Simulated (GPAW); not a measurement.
**TePb (Fm-3m): changed settings of a GW run in GPAW**

What do changed inputs do to GW on TePb (Fm-3m)?

Method: PBE and many-body steps on it, plane waves, in GPAW 26.7.0.

### 1. The starting structure

Symmetry: Fm-3m, No. 225, cubic system. The conventional cell has a = 6.462 Å, b = 6.462 Å, c = 6.462 Å, α = 90.00°, β = 90.00°, γ = 90.00°. Nearest to Te lie 6 Pb at 3.23 Å. Nearest to Pb lie 6 Te at 3.23 Å. Farther neighbours and most contacts between anions are not listed.

Coordinates:

```cif
data_structure
_symmetry_space_group_name_H-M 'P 1'
_symmetry_Int_Tables_number 1
_cell_length_a 4.5693
_cell_length_b 4.5693
_cell_length_c 4.5693
_cell_angle_alpha 60.000
_cell_angle_beta 60.000
_cell_angle_gamma 60.000
_cell_volume 67.46
loop_
_atom_site_label
_atom_site_type_symbol
_atom_site_fract_x
_atom_site_fract_y
_atom_site_fract_z
_atom_site_occupancy
Te1 Te 0.50000 0.50000 0.50000 1
Pb2 Pb 0.00000 0.00000 0.00000 1
```

The cell and positions come from the Crystallography Open Database and are kept as given unless a step says otherwise. Spin-orbit coupling is left out unless a step names it.

### 2. Base

This step: GPAW 26.7.0; G0W0 on PBE, plane waves, PAW.

Now the one-shot GW correction: screening in the RPA, then the self-energy of the levels asked for.

run.py

```python
import json
import numpy as np
from gpaw.mpi import world
from gpaw.response.g0w0 import G0W0

gw = G0W0('full.gpw',
    filename='gw',
    kpts=[0, 7],
    bands=(8, 12),
    ecut=90,
    nbands=130,
    integrate_gamma='WS',
    ppa=True)
gw.calculate()
res = {mode: {k: v for k, v in r.items() if k != 'sigma_eskwn'}
       for mode, r in gw.all_results.items()}

if world.rank == 0:
    with open('result.json', 'w') as f:
        json.dump(res, f, default=lambda x: x.tolist())
```

Command:

```console
$ mpirun -n 4 gpaw python run.py
```

Numbers of over 12 decimals in the logs are rounded to 6 here.

Output:

```text
Using integrator: PointIntegrator
FrequencyGridDescriptor(from 0.000+0.000j to 0.000+27.211j eV, 2 points)
Nonperiodic BCs:  [False False False]
Using integrator: PointIntegrator
FrequencyGridDescriptor(from 0.000+0.000j to 0.000+27.211j eV, 2 points)
Nonperiodic BCs:  [False False False]
  ___  _ _ _
 |   || | | |
 | | || | | |
 |__ ||_____|
 |___|

BZ k-points: Symmetries present (total): 48

  [... matrices ...]
64 k-points: 4 x 4 x 4 Monkhorst-Pack grid + [1/8,1/8,1/8]
8 k-points in the irreducible part of the Brillouin zone
       k-points in crystal coordinates                weights
   0:     0.00000000    0.00000000    0.00000000          1/64
   1:     0.25000000    0.25000000    0.00000000          6/64
   2:     0.25000000    0.25000000    0.25000000          8/64
   3:     0.50000000    0.25000000   -0.25000000          6/64
   4:     0.50000000    0.25000000    0.25000000         12/64
   5:     0.50000000    0.50000000    0.00000000          3/64
   6:     0.50000000    0.50000000    0.25000000         24/64
   7:     0.50000000    0.50000000    0.50000000          4/64

Distributing spins, k-points and bands (1 x 2 x 4) over 4 processes
Number of blocks: 1

Quasi particle states:
k-points (IBZ indices): [0, 7]
Band range: (8, 12)
  [... matrices ...]
Computational parameters:
Plane wave cut-off: 90 eV
Number of bands: 130
Coulomb cutoff: None
Broadening: 0.1 eV

fxc modes: GW
Kernel: RPA
Using Godby-Needs plasmon-pole approximation:
  Fitting energy: i*E0, E0 = 1.000 Hartree
Summing all q:

Calculating screened Coulomb potential
No Coulomb truncation
FrequencyGridDescriptor(from 0.000+0.000j to 0.000+27.211j eV, 2 points)
Removing empty qpoint cache files...

Calculating chi0 body with:
    Ground state adapter containing:
    Number of spins: 1
    Number of kpoints: 64
    Number of irreducible kpoints: 8
    Number of completely occupied states: 10
    Number of partially occupied states: 10
    Occupied states memory: 2.109375 M / cpu

    Linear response parametrization:
    q_c: [0.0, 0.0, 0.0]
    Number of frequency points: 2
    Planewave cutoff: 90.0
    Number of bands: 130
    Number of planewaves: 137
    Broadening (eta): 1e-06
    comm.size: 4
    kncomm.size: 4
    blockcomm.size: 1

    Memory estimate of potentially large arrays:
        chi0_wGG: 0.572784 M / cpu
Integrating chi0 body.

Symmetries of q_c:
    Direct symmetries (Uq -> q): 48
    Indirect symmetries (TUq -> q): 0
In total 48 allowed symmetries.

  [... matrices ...]
8 groups of equivalent kpoints. 87.5% reduction.

Integral kind: response function
Integrating chi0 head and wings.

Symmetries of q_c:
    Direct symmetries (Uq -> q): 48
    Indirect symmetries (TUq -> q): 0
In total 48 allowed symmetries.

  [... matrices ...]
8 groups of equivalent kpoints. 87.5% reduction.

Integral kind: response function wings

Calculating chi0 body with:
    Ground state adapter containing:
    Number of spins: 1
    Number of kpoints: 64
    Number of irreducible kpoints: 8
    Number of completely occupied states: 10
    Number of partially occupied states: 10
    Occupied states memory: 2.109375 M / cpu

    Linear response parametrization:
[... the further q-points ...]

Results:
f:      Occupation numbers
eps:     KS-eigenvalues [eV]
vxc:     KS vxc [eV]
exx:     Exact exchange [eV]
sigma:   Self-energies [eV]
dsigma:  Self-energy derivatives
Z:       Renormalization factors
qp:      QP-energies [eV]

k-point 0 (0): (0.000, 0.000, 0.000)                GW
band       f     eps     vxc     exx   sigma  dsigma       Z      qp
                                                                   GW
   8   1.000   4.304 -13.261 -15.247   1.570  -0.292   0.774   3.983
   9   1.000   4.304 -13.261 -15.247   1.570  -0.292   0.774   3.983
  10   0.000   9.720 -12.873  -8.253  -4.405  -0.289   0.776   9.887
  11   0.000   9.720 -12.873  -8.253  -4.405  -0.289   0.776   9.887

k-point 1 (7): (0.500, 0.500, 0.500)                GW
band       f     eps     vxc     exx   sigma  dsigma       Z      qp
                                                                   GW
   8   1.000   4.768 -13.770 -15.516   1.342  -0.284   0.779   4.453
   9   1.000   5.697 -14.481 -15.155   0.523  -0.267   0.789   5.577
  10   0.000   6.389 -11.263  -8.147  -3.178  -0.254   0.798   6.340
  11   0.000   6.914 -11.613  -8.514  -3.169  -0.259   0.794   6.859
```

Elapsed: 18 s, on 4 MPI ranks of AMD EPYC 9R45, shared host; peak memory 1.4 GiB; 72 s of CPU time.

Numbers from this step:

```yaml
g0w0_gap_on_the_points_computed: 0.7629 eV
least_direct_g0w0_gap_on_the_computed_points: 0.7629 eV
z_at_the_valence_top: 0.7891
z_at_the_conduction_bottom: 0.7977
starting_gap_on_the_mesh: 0.6927 eV
k_of_the_valence_top: 0.5, 0.5, 0.5
k_of_the_conduction_bottom: 0.5, 0.5, 0.5
```

The gap on the mesh goes from 0.69 eV to 0.76 eV, a correction of +0.07 eV.

### 3. Point outside the list

run.py: that of step 2 with these lines changed.

```diff
@@ -7,6 +7,6 @@
     filename='gw',
-    kpts=[0, 7],
+    kpts=[13],
     bands=(8, 12),
-    ecut=90,
-    nbands=130,
+    ecut=120,
+    nbands=201,
     integrate_gamma='WS',
```

Command:

```console
$ mpirun -n 4 gpaw python run.py
```

Output:

```text
Using integrator: PointIntegrator
FrequencyGridDescriptor(from 0.000+0.000j to 0.000+27.211j eV, 2 points)
Nonperiodic BCs:  [False False False]
Using integrator: PointIntegrator
FrequencyGridDescriptor(from 0.000+0.000j to 0.000+27.211j eV, 2 points)
Nonperiodic BCs:  [False False False]
  ___  _ _ _
 |   || | | |
 | | || | | |
 |__ ||_____|
 |___|

--- the script ended with ---
IndexError: index 13 is out of bounds for axis 0 with size 8
```

It took 13 s on 4 MPI ranks; peak memory 0.6 GiB.

The run stopped with an error after 13 s.

The program's words: IndexError: index 13 is out of bounds for axis 0 with size 8

The fault put into this input: point outside the list.

### 4. Side by side

Times are wall times on 4 MPI ranks of AMD EPYC 9R45, shared host, good to a factor of about two.

| run | mesh | bands | screening cutoff (eV) | DFT gap (eV) | gap on the mesh (eV) | direct (eV) | time |
| --- | --- | --- | --- | --- | --- | --- | --- |
| base | 4×4×4 | 130 | 90 | 0.693 | 0.763 | 0.763 | 18 s |

### 5. What came out

```json
{"base": "0.763 eV", "known limits": "not at the basis limit; model gap, bands may invert with spin-orbit coupling; no spin-orbit coupling; coarse k mesh"}
```

Bands and cutoff are finite, so the gap is not at the basis limit. The miss can reach some tenths of an eV and take either sign; the mesh is an error of its own. These stock PAW sets were not made for GW; the filled d or f shell of Te lies in the frozen core, which bears on start and correction. In the G0W0 run levels were corrected at 2 k points alone, so a gap called «on the mesh» is the least over those, and an edge elsewhere would be missed. The 4×4×4 mesh is coarse for this cell, which bears on the long-range parts of exchange and screening. Where an edge is built on 6p states of lead, bismuth or thallium, scalar-relativistic gaps usually stand too wide, by a few tenths to over one eV. With atoms this heavy and so narrow a gap, spin-orbit coupling can invert the bands. These scalar-relativistic gaps are then model values, not to be set against experiment, and a spin-orbit change taken from DFT can't simply be added.

[Paths, hosts, dates, memory and timing lines, banners, echoed tables and standing remarks are left out of the program output.]

[Logs are printed without paths, hosts, clocks, repeated set-up lines and the standing remarks that a program may print on its own settings, such as how far it seeks lower states.]

[Runs of the session that timed out or met a known fault of the program may be left out.]

[Hosts, paths, dates, database ids (printed as entryN), source tags and the programs' standing remarks are cut or masked in the printed files.]
